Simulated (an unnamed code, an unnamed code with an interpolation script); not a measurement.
# Si2N2O (Sinoite): what limits a Wannier interpolation of GW

Aim: vary the Wannier model and the GW settings for Si2N2O (Sinoite) and see what the interpolated bands lose.

Main program and level: unnamed code; maximally localised Wannier functions, LDA, plane waves, PAW; PAW set soft_1.

## 1. Set-up

Symmetry: Cmc2_1, No. 36, orthorhombic system. The conventional cell has a = 8.869 Å, b = 5.493 Å, c = 4.849 Å, α = 90.00°, β = 90.00°, γ = 90.00°. Si has 1 O at 1.62 Å and 3 N at 1.72 Å nearest. Nearest to N lie 3 Si at 1.72 Å. Nearest to O lie 2 Si at 1.62 Å. Farther neighbours and most contacts between anions are not listed.

Coordinates:

```cif
data_structure
_symmetry_space_group_name_H-M 'Cmc2_1'
_symmetry_Int_Tables_number 36
_cell_length_a 8.8690
_cell_length_b 5.4930
_cell_length_c 4.8490
_cell_angle_alpha 90.000
_cell_angle_beta 90.000
_cell_angle_gamma 90.000
_cell_volume 236.23
loop_
_atom_site_label
_atom_site_type_symbol
_atom_site_symmetry_multiplicity
_atom_site_Wyckoff_symbol
_atom_site_fract_x
_atom_site_fract_y
_atom_site_fract_z
_atom_site_occupancy
Si1 Si 8 b 0.17712 0.15026 0.27561 1
N1 N 8 b 0.21948 0.12352 0.61977 1
O1 O 4 a 0.50000 0.70780 0.22523 1
```

Geometry: measured cell, ions relaxed with LDA. The runs that relaxed it are not among those shown.

## 2. Wannier model on 8×8×8

Localised functions give a small Hamiltonian that interpolates between mesh points at no cost.

File input.yaml:

```yaml
crystal:
  lattice:
    - [4.4345, -2.7465, 0.0]
    - [4.4345, 2.7465, 0.0]
    - [0.0, 0.0, 4.849]
  atoms:
    - { symbol: Si, position: [0.3273852722, 0.0268627777, 0.7243902137] }
    - { symbol: Si, position: [0.6726147278, 0.9731372223, 0.2243902137] }
    - { symbol: Si, position: [0.9731372223, 0.6726147278, 0.7243902137] }
    - { symbol: Si, position: [0.0268627777, 0.3273852722, 0.2243902137] }
    - { symbol: "N", position: [0.3429996121, 0.0959584202, 0.3802253242] }
    - { symbol: "N", position: [0.6570003879, 0.9040415798, 0.8802253242] }
    - { symbol: "N", position: [0.9040415798, 0.6570003879, 0.3802253242] }
    - { symbol: "N", position: [0.0959584202, 0.3429996121, 0.8802253242] }
    - { symbol: O, position: [0.2077995374, 0.7922004626, 0.7747689242] }
    - { symbol: O, position: [0.7922004626, 0.2077995374, 0.2747689242] }
kpoints:
  mp_grid: { grid: [4, 4, 4] }
hamiltonian:
  xc: lda
  pseudopotentials: { kind: paw, paw: { folder: soft_1 }, xc_functional: pbe }
scf:
  occupations: { method: fixed }
  n_extra_bands: 62
output:
  wannier:
    kmesh: [8, 8, 8]
    projections:
      - { species: "N", l: p, shell: 2 }
      - { species: O, l: p, shell: 2 }
      - { species: Si, l: s, shell: 3 }
      - { species: Si, l: p, shell: 3 }
    minimise: true
    write_hr: true
    seedname: w
    conv_tol: 1.0e-06
    max_iter: 20000
    stability_check: false
    disentanglement:
      window: [-4.62, 18.79]
      frozen_window: [-4.62, 13.15]
      conv_tol: 1.0e-08
```

The run is started by

```sh
$ dft run input.yaml --threads 3 --pin off --max-ram 92160MiB --backend cuda --events-out ev --progress --plain --runs-dir out --devices 1 --max-vram 13GiB
```

Numbers of over 12 decimals in the logs are rounded to 6 here.

Output:

```text
scf.n_extra_bands = 62 over 24 filled bands (N_el = 48.0): the run solves 86 bands
GPUs: using 1 of 1 available (devices: 1).
Engine: dft, x86_64-unknown-linux-gnu
Pseudopotentials: kind: paw
Pseudopotential: Si, paw, valence charge 4, recommended cutoff 420 eV (normal), soft_1/Si.paw
Pseudopotential: N, paw, valence charge 5, recommended cutoff 420 eV (normal), soft_1/N.paw
Pseudopotential: O, paw, valence charge 6, recommended cutoff 420 eV (normal), soft_1/O.paw
Functional definition: SPW92
  exchange = slater_x
  correlation = pw_c
device memory: the entry about to start is reckoned to put 3.4 GiB on a device that reports 62.2 GiB free (of which the cap on the GPU budget leaves the run 13.0 GiB)
GPU FFT provider: cuFFT
GPU libraries: cuBLAS 13.8.2, cuFFT 12.4.0, cuSOLVER 12.3.4
Crystal: 10 atoms, lattice volume = 118.115 Å³
Basis set: ecut = 420 eV, 2291 PW (Γ)
Bands: 86, of which v1, the nominal top of the filled ones, is band 24 counted from 1 (23 counted from 0)
Symmetry: 4 space group operations
Space group: Cmc21 (ITA 36), of the structure as read, at distance tolerance 4.9e-5 Å
k-points: 21 of 64 (time reversal used)
Non-local potential: Si, projectors of the file, l = 0: 2, l = 1: 2, l = 2: 1
Non-local potential: N, projectors of the file, l = 0: 2, l = 1: 2, l = 2: 1
Non-local potential: O, projectors of the file, l = 0: 2, l = 1: 2, l = 2: 1
PAW form: soft (Blöchl's): semilocal exchange-correlation on the pseudo side does not see the compensation charge
PAW frozen core: Si, regenerated for the run's functional, and the local potential with it (the file was generated under x = pbe(κ = 0.804, μ = 0.219515), c = pbe(β = 0.066725))
PAW frozen core: N, regenerated for the run's functional, and the local potential with it (the file was generated under x = pbe(κ = 0.804, μ = 0.219515), c = pbe(β = 0.066725))
PAW frozen core: O, regenerated for the run's functional, and the local potential with it (the file was generated under x = pbe(κ = 0.804, μ = 0.219515), c = pbe(β = 0.066725))
PAW one-centre angular grid: Si, 110 points (default); XC on 64 Gauss nodes
PAW one-centre angular grid: N, 110 points (default); XC on 64 Gauss nodes
PAW one-centre angular grid: O, 110 points (default); XC on 64 Gauss nodes
Initial density: superposition of atomic densities (chi_scale 0.1, normalization cell, long waves kept (reshape's long-wave potential 0.08 eV rms))
Initial wavefunctions: pseudopotential atomic-orbital guess
GPU buffer pool allocated for 46656 grid points (all kernels)
GPU transforms: local potential and band sums: pruned to the plane-wave sphere, on 36×36×36
Functional: x = slater, c = lda
[...]
SCF iter   5: F=—  HF=-5053.278115 eV  |F-HF|=—  |Δ(HF+E_count)|=   3.27e-2  Δρ=1.63e-3  dr2=2.68e-3  ethr=2.71e-4  ⟨swp⟩=1.9  Hψ=2114  notcnv=0  defer=1253
SCF iter   6: F=—  HF=-5053.278083 eV  |F-HF|=—  |Δ(HF+E_count)|=   3.16e-5  Δρ=3.03e-4  dr2=8.51e-5  ethr=5.59e-6  ⟨swp⟩=2.0  Hψ=1189  notcnv=0  defer=1260
SCF iter   7: F=—  HF=-5053.278205 eV  |F-HF|=—  |Δ(HF+E_count)|=   1.22e-4  Δρ=3.29e-5  dr2=1.90e-6  ethr=1.77e-7  ⟨swp⟩=2.4  Hψ=1046  notcnv=0  defer=1163
SCF iter   8: F=-5053.278206 eV  HF=-5053.278206 eV  |F-HF|=1.19e-8  |Δ(HF+E_count)|=   2.86e-7  Δρ=7.62e-6  dr2=3.79e-8  ethr=2.08e-10  ⟨swp⟩=13.2  Hψ=15267  notcnv=0
SCF 1 converged in 8 iterations: F = -5053.278206 eV  dr2 = 3.79e-8
[...]
device memory: the entry about to start is reckoned to put 4.1 GiB (of the 4.2 GiB reckoned in all, the device holds 0.1 GiB already) on a device that reports 63.7 GiB free (of which the cap on the GPU budget leaves the run 12.9 GiB)
NSCF: frozen V_eff on 21 k-points
[...]
device memory: the entry about to start is reckoned to put 3.4 GiB on a device that reports 61.7 GiB free (of which the cap on the GPU budget leaves the run 13.0 GiB)
NSCF: frozen V_eff on 108 k-points
the Wannier pass solved 108 of the 512 points of its mesh, and has the states at the others by symmetry: states obtained by the crystal's operations at points that were solved too leave a residual of 2.22e-13 eV (read by the count's bands and the next), within 1.11e-5 eV
SCF converged after 8 iterations
Free energy (F): -5053.278206 eV
Harris-Foulkes:  -5053.278206 eV  (|F-HF|=1.19e-8)
Internal energy: -5053.278206 eV  (E = F + TS)
E sigma→0 (E₀):  -5053.278206 eV
Fermi energy:    5.211633 eV
--- Per-component energies (eV) ---
  E_band       = -93.446772
  E_kinetic    = 1053.537047
  E_local      = -2208.826638  (includes V_loc(G=0)·N_el)
  E_nonlocal   = 344.090886
  E_hartree    = 794.553485
  E_xc         = -607.329879
  E_vxc        = -682.684044  (∫ρ·V_xc dr)
  E_paw        = -2724.661686  (= ΣΔE_a)
  E_vpaw       = -188.680757  (= ΣTr[D̂ρ^β])
  E_aug_tail   = 0.005321  (compensation charges beyond the density's cutoff)
  E_ewald      = -1705.498085
  E_core_change = 0.851342  (= ΣΔE_core)
  E_smearing   = -0.000000  (= −TS)
  E_closure    = 0.000000  (closes the sum)
  Σ components = -5053.278206   (vs F -5053.278206, Δ=0.00e0)
--- Band table (eV; the first three rows and the last of 21) ---
  k-point 0: bands = [... 20 lower, 3.4698, 4.1062, 4.3744, 5.2116, 10.1537, 11.5751, 11.6242, 12.3950, ... 58 higher]
  k-point 1: bands = [... 20 lower, 3.3815, 3.9820, 4.5920, 5.1563, 10.8349, 11.5645, 12.0077, 12.1024, ... 58 higher]
  k-point 2: bands = [... 20 lower, 3.7082, 3.7082, 4.9850, 4.9850, 10.9609, 10.9609, 11.5673, 11.5673, ... 58 higher]
  k-point 20: bands = [... 20 lower, 3.5841, 3.5841, 4.5599, 4.5599, 11.2031, 11.2031, 12.1146, 12.1146, ... 58 higher]
Wannier search: line search 1 of at most 20000: gauge-dependent spread (as the search counts it) 26.8010151 Å², largest recent change 3.7e0 Å² against conv_tol 1.0e-6 Å², 0 stops escaped
Wannier search: line search 100 of at most 20000: gauge-dependent spread (as the search counts it) 6.3671859 Å², largest recent change 3.2e-5 Å² against conv_tol 1.0e-6 Å², 0 stops escaped
```

It took 33 s on 1 × NVIDIA H100 80GB HBM3 (shared by 6 runs) with 3 threads of AMD EPYC 7R13 (Zen 3), shared host; peak memory 1.5 GiB.

This step gave:

```
gauge-invariant spread     : 52.76 Å²
diagonal spread            : 0.06162 Å²
off-diagonal spread        : 6.305 Å²
total spread               : 59.12 Å²
least projectability       : 0.08321
localisation steps         : 145
disentanglement steps      : 425
r.m.s. interpolation error : 7.02e-4 eV
r.m.s. error near the gap  : 0.001093 eV
```

Near the gap the model misses directly solved bands by 1.1 meV r.m.s. and by 13 meV at most in the window tested. This tests the starting bands, not the corrections carried with them.

## 3. Wannier model on 4×4×4

Changes to input.yaml since step 2:

```diff
@@ -26,3 +26,3 @@
   wannier:
-    kmesh: [8, 8, 8]
+    kmesh: [4, 4, 4]
     projections:
```

Output:

```text
[...]
GPUs: using 1 of 1 available (devices: 1).
[...]
GPU FFT provider: cuFFT
GPU libraries: cuBLAS 13.8.2, cuFFT 12.4.0, cuSOLVER 12.3.4
Crystal: 10 atoms, lattice volume = 118.115 Å³
Basis set: ecut = 420 eV, 2291 PW (Γ)
Bands: 86, of which v1, the nominal top of the filled ones, is band 24 counted from 1 (23 counted from 0)
Symmetry: 4 space group operations
[...]
k-points: 21 of 64 (time reversal used)
[...]
GPU buffer pool allocated for 46656 grid points (all kernels)
[...]
SCF iter   1: F=—  HF=-5061.958633 eV  |F-HF|=—  |Δ(HF+E_count)|=         —  Δρ=1.44e-1  dr2=2.65e1  ethr=3.10e-3  ⟨swp⟩=4.3  Hψ=6621  notcnv=0  defer=1236
[...]
SCF iter   8: F=-5053.278206 eV  HF=-5053.278206 eV  |F-HF|=1.19e-8  |Δ(HF+E_count)|=   2.86e-7  Δρ=7.62e-6  dr2=3.79e-8  ethr=2.08e-10  ⟨swp⟩=13.2  Hψ=15267  notcnv=0
SCF 1 converged in 8 iterations: F = -5053.278206 eV  dr2 = 3.79e-8
[...]
NSCF: frozen V_eff on 21 k-points
[...]
NSCF: frozen V_eff on 24 k-points, pencils in batches of 32, up to order 344
[...]
SCF converged after 8 iterations
Free energy (F): -5053.278206 eV
[...]
Internal energy: -5053.278206 eV  (E = F + TS)
E sigma→0 (E₀):  -5053.278206 eV
Fermi energy:    5.211633 eV
[...]
--- Band table (eV; the first three rows and the last of 21) ---
  k-point 0: bands = [... 20 lower, 3.4698, 4.1062, 4.3744, 5.2116, 10.1537, 11.5751, 11.6242, 12.3950, ... 58 higher]
  k-point 1: bands = [... 20 lower, 3.3815, 3.9820, 4.5920, 5.1563, 10.8349, 11.5645, 12.0077, 12.1024, ... 58 higher]
  k-point 2: bands = [... 20 lower, 3.7082, 3.7082, 4.9850, 4.9850, 10.9609, 10.9609, 11.5673, 11.5673, ... 58 higher]
  k-point 20: bands = [... 20 lower, 3.5841, 3.5841, 4.5599, 4.5599, 11.2031, 11.2031, 12.1146, 12.1146, ... 58 higher]
[...]
WARN: <dir> 128 periodic images of 128 elements of H(R) lie 4.88e-4 to 1.95e-3 Å beyond their element's nearest image, near the 9.77e-4 Å window within which an element is shared among its images; whether they share it moves the interpolated H(k) by 3.8e-3 eV (Frobenius norm, root mean square over the Brillouin zone); at the model's own mesh points H(k) does not change
```

The job ended after 22 s (1 × NVIDIA H100 80GB HBM3 (shared by 6 runs) with 3 threads; peak memory 1 GiB; 29 s of CPU time).

Numbers from this step:

| Quantity | Value |
| --- | --- |
| gauge-invariant spread | 47.17 Å² |
| diagonal spread | 0.05164 Å² |
| off-diagonal spread | 6.498 Å² |
| total spread | 53.72 Å² |
| least projectability | 0.07812 |
| localisation steps | 2913 |
| disentanglement steps | 126 |
| r.m.s. interpolation error | 0.003361 eV |
| r.m.s. error near the gap | 0.004938 eV |

Near the gap the model misses directly solved bands by 4.9 meV r.m.s. and by 32 meV at most in the window tested. This tests the starting bands, not the corrections carried with them.

Frozen up to 7.94 eV; above it the model need not follow the bands. Electronic bands along the path, in eV, zero at the valence-band top; v1 is the highest filled band, c1 the lowest empty one:

| point | v4 | v3 | v2 | v1 | c1 | c2 | c3 | c4 |
| --- | --- | --- | --- | --- | --- | --- | --- | --- |
| Γ | -1.74 | -1.11 | -0.84 | 0.00 | 4.94 | 6.36 | 6.41 | 7.18 |
| halfway | -1.94 | -1.03 | -0.62 | -0.15 | 5.84 | 5.84 | 6.90 | 7.23 |
| Y | -2.28 | -1.00 | -0.49 | -0.28 | 6.30 | 6.49 | 7.02 | 7.35 |
| halfway | -2.28 | -0.92 | -0.71 | -0.35 | 6.35 | 6.57 | 7.05 | 7.38 |
| F0 | -2.16 | -1.14 | -0.72 | -0.56 | 6.41 | 6.76 | 7.19 | 7.28 |
| jump to Δ0 | -2.16 | -1.14 | -0.72 | -0.56 | 6.41 | 6.76 | 7.19 | 7.28 |
| halfway | -1.91 | -1.23 | -0.99 | -0.20 | 5.84 | 6.42 | 6.96 | 7.48 |
| Γ | -1.74 | -1.11 | -0.84 | 0.00 | 4.94 | 6.36 | 6.41 | 7.18 |
| halfway | -1.83 | -1.23 | -0.62 | -0.06 | 5.62 | 6.35 | 6.80 | 6.89 |
| Z | -1.50 | -1.50 | -0.23 | -0.23 | 5.75 | 5.75 | 6.36 | 6.36 |
| halfway | -1.46 | -1.46 | -0.61 | -0.61 | 6.39 | 6.39 | 6.42 | 6.42 |
| B0 | -1.35 | -1.35 | -1.06 | -1.06 | 6.50 | 6.50 | 6.98 | 6.98 |
| jump to G0 | -1.35 | -1.35 | -1.06 | -1.06 | 6.50 | 6.50 | 6.98 | 6.98 |
| halfway | -1.56 | -1.56 | -0.78 | -0.78 | 6.14 | 6.14 | 6.89 | 6.89 |
| T | -1.63 | -1.63 | -0.65 | -0.65 | 5.99 | 5.99 | 6.90 | 6.90 |
| halfway | -2.09 | -1.13 | -0.56 | -0.51 | 6.57 | 6.59 | 6.76 | 7.02 |
| Y | -2.28 | -1.00 | -0.49 | -0.28 | 6.30 | 6.49 | 7.02 | 7.35 |
| jump to Γ | -1.74 | -1.11 | -0.84 | 0.00 | 4.94 | 6.36 | 6.41 | 7.18 |
| halfway | -1.87 | -1.09 | -0.89 | -0.18 | 5.68 | 6.30 | 6.83 | 7.38 |
| S | -1.89 | -1.34 | -0.73 | -0.44 | 6.69 | 6.76 | 6.91 | 6.98 |
| halfway | -1.95 | -1.25 | -0.78 | -0.53 | 6.30 | 6.37 | 6.71 | 7.28 |
| R | -1.51 | -1.51 | -0.72 | -0.72 | 6.75 | 6.75 | 6.86 | 6.86 |
| halfway | -1.53 | -1.53 | -0.45 | -0.45 | 6.12 | 6.12 | 6.47 | 6.47 |
| Z | -1.50 | -1.50 | -0.23 | -0.23 | 5.75 | 5.75 | 6.36 | 6.36 |
| halfway | -1.71 | -1.71 | -0.38 | -0.38 | 5.82 | 5.82 | 6.78 | 6.78 |
| T | -1.63 | -1.63 | -0.65 | -0.65 | 5.99 | 5.99 | 6.90 | 6.90 |

The same for Kohn-Sham, solved directly:

| point | v4 | v3 | v2 | v1 | c1 | c2 | c3 | c4 |
| --- | --- | --- | --- | --- | --- | --- | --- | --- |
| Γ | -1.74 | -1.11 | -0.84 | 0.00 | 4.94 | 6.36 | 6.41 | 7.18 |
| Y | -2.28 | -1.00 | -0.49 | -0.28 | 6.30 | 6.49 | 7.02 | 7.35 |
| F0 | -2.16 | -1.13 | -0.71 | -0.56 | 6.42 | 6.77 | 7.18 | 7.29 |
| Δ0 | -2.16 | -1.13 | -0.71 | -0.56 | 6.42 | 6.77 | 7.18 | 7.29 |
| Γ | -1.74 | -1.11 | -0.84 | 0.00 | 4.94 | 6.36 | 6.41 | 7.18 |
| Z | -1.50 | -1.50 | -0.23 | -0.23 | 5.75 | 5.75 | 6.36 | 6.36 |
| B0 | -1.35 | -1.35 | -1.06 | -1.06 | 6.52 | 6.52 | 6.98 | 6.98 |
| G0 | -1.35 | -1.35 | -1.06 | -1.06 | 6.52 | 6.52 | 6.98 | 6.98 |
| T | -1.63 | -1.63 | -0.65 | -0.65 | 5.99 | 5.99 | 6.90 | 6.90 |
| Y | -2.28 | -1.00 | -0.49 | -0.28 | 6.30 | 6.49 | 7.02 | 7.35 |
| Γ | -1.74 | -1.11 | -0.84 | 0.00 | 4.94 | 6.36 | 6.41 | 7.18 |
| S | -1.89 | -1.34 | -0.73 | -0.44 | 6.69 | 6.76 | 6.91 | 6.98 |
| R | -1.51 | -1.51 | -0.72 | -0.72 | 6.75 | 6.75 | 6.86 | 6.86 |
| Z | -1.50 | -1.50 | -0.23 | -0.23 | 5.75 | 5.75 | 6.36 | 6.36 |

## 4. A faulty Wannier input

Changes to input.yaml since step 3:

```diff
@@ -39,4 +39,4 @@
     disentanglement:
-      window: [-4.62, 18.79]
-      frozen_window: [-4.62, 13.15]
+      window: [-4.62, 10.15]
+      frozen_window: [-4.62, 9.95]
       conv_tol: 1.0e-08
```

Output:

```text
scf.n_extra_bands = 62 over 24 filled bands (N_el = 48.0): the run solves 86 bands
GPUs: using 1 of 1 available (devices: 1).
Engine: dft, x86_64-unknown-linux-gnu
Pseudopotentials: kind: paw
Pseudopotential: Si, paw, valence charge 4, recommended cutoff 420 eV (normal), soft_1/Si.paw
Pseudopotential: N, paw, valence charge 5, recommended cutoff 420 eV (normal), soft_1/N.paw
Pseudopotential: O, paw, valence charge 6, recommended cutoff 420 eV (normal), soft_1/O.paw
Functional definition: SPW92
  exchange = slater_x
  correlation = pw_c
device memory: the entry about to start is reckoned to put 3.4 GiB on a device that reports 38.0 GiB free (of which the cap on the GPU budget leaves the run 13.0 GiB)
GPU FFT provider: cuFFT
GPU libraries: cuBLAS 13.8.2, cuFFT 12.4.0, cuSOLVER 12.3.4
Crystal: 10 atoms, lattice volume = 118.115 Å³
Basis set: ecut = 420 eV, 2291 PW (Γ)
Bands: 86, of which v1, the nominal top of the filled ones, is band 24 counted from 1 (23 counted from 0)
Symmetry: 4 space group operations
Space group: Cmc21 (ITA 36), of the structure as read, at distance tolerance 4.9e-5 Å
k-points: 21 of 64 (time reversal used)
Non-local potential: Si, projectors of the file, l = 0: 2, l = 1: 2, l = 2: 1
Non-local potential: N, projectors of the file, l = 0: 2, l = 1: 2, l = 2: 1
Non-local potential: O, projectors of the file, l = 0: 2, l = 1: 2, l = 2: 1
PAW form: soft (Blöchl's): semilocal exchange-correlation on the pseudo side does not see the compensation charge
[...]
NSCF: frozen V_eff on 21 k-points
[...]
device memory: the entry about to start is reckoned to put 2.7 GiB on a device that reports 41.2 GiB free (of which the cap on the GPU budget leaves the run 13.0 GiB)
NSCF: frozen V_eff on 24 k-points, pencils in batches of 32, up to order 344
the Wannier pass solved 24 of the 64 points of its mesh, and has the states at the others by symmetry: states obtained by the crystal's operations at points that were solved too leave a residual of 3.34e-13 eV (read by the count's bands and the next), within 1.11e-5 eV
SCF converged after 8 iterations
Free energy (F): -5053.278206 eV
Harris-Foulkes:  -5053.278206 eV  (|F-HF|=1.19e-8)
Internal energy: -5053.278206 eV  (E = F + TS)
E sigma→0 (E₀):  -5053.278206 eV
Fermi energy:    5.211633 eV
--- Per-component energies (eV) ---
  E_band       = -93.446772
  E_kinetic    = 1053.537047
  E_local      = -2208.826638  (includes V_loc(G=0)·N_el)
  E_nonlocal   = 344.090886
  E_hartree    = 794.553485
  E_xc         = -607.329879
  E_vxc        = -682.684044  (∫ρ·V_xc dr)
  E_paw        = -2724.661686  (= ΣΔE_a)
  E_vpaw       = -188.680757  (= ΣTr[D̂ρ^β])
  E_aug_tail   = 0.005321  (compensation charges beyond the density's cutoff)
  E_ewald      = -1705.498085
  E_core_change = 0.851342  (= ΣΔE_core)
  E_smearing   = -0.000000  (= −TS)
  E_closure    = 0.000000  (closes the sum)
  Σ components = -5053.278206   (vs F -5053.278206, Δ=0.00e0)
--- Band table (eV; the first three rows and the last of 21) ---
  k-point 0: bands = [... 20 lower, 3.4698, 4.1062, 4.3744, 5.2116, 10.1537, 11.5751, 11.6242, 12.3950, ... 58 higher]
  k-point 1: bands = [... 20 lower, 3.3815, 3.9820, 4.5920, 5.1563, 10.8349, 11.5645, 12.0077, 12.1024, ... 58 higher]
  k-point 2: bands = [... 20 lower, 3.7082, 3.7082, 4.9850, 4.9850, 10.9609, 10.9609, 11.5673, 11.5673, ... 58 higher]
  k-point 20: bands = [... 20 lower, 3.5841, 3.5841, 4.5599, 4.5599, 11.2031, 11.2031, 12.1146, 12.1146, ... 58 higher]
```

Elapsed: 8.2 s, on 1 × NVIDIA H100 80GB HBM3 (shared by 6 runs) with 3 threads; peak memory 0.94 GiB.

The self-consistent loop converged; the step after it was not made. The program's words: output.wannier: at mesh point 0 (counted from 0) output.wannier.disentanglement.window holds 18 states for 34 functions, beside 0 of inner shells that are left out. Raise the window's top, and output.wannier.disentanglement.top_band where it is typed. No Wannier file is written

The fault put into this input: an outer window with too few states.

[end of part 1 of 2]

[Paths, hosts, dates, memory and timing lines, banners, echoed tables and standing remarks are left out of the program output.]

[Logs are printed without paths, hosts, clocks, repeated set-up lines and the standing remarks that a program may print on its own settings, such as how far it seeks lower states.]

[Runs of the session that timed out or met a known fault of the program may be left out.]

[Hosts, paths, dates, database ids (printed as entryN), source tags and the programs' standing remarks are cut or masked in the printed files.]
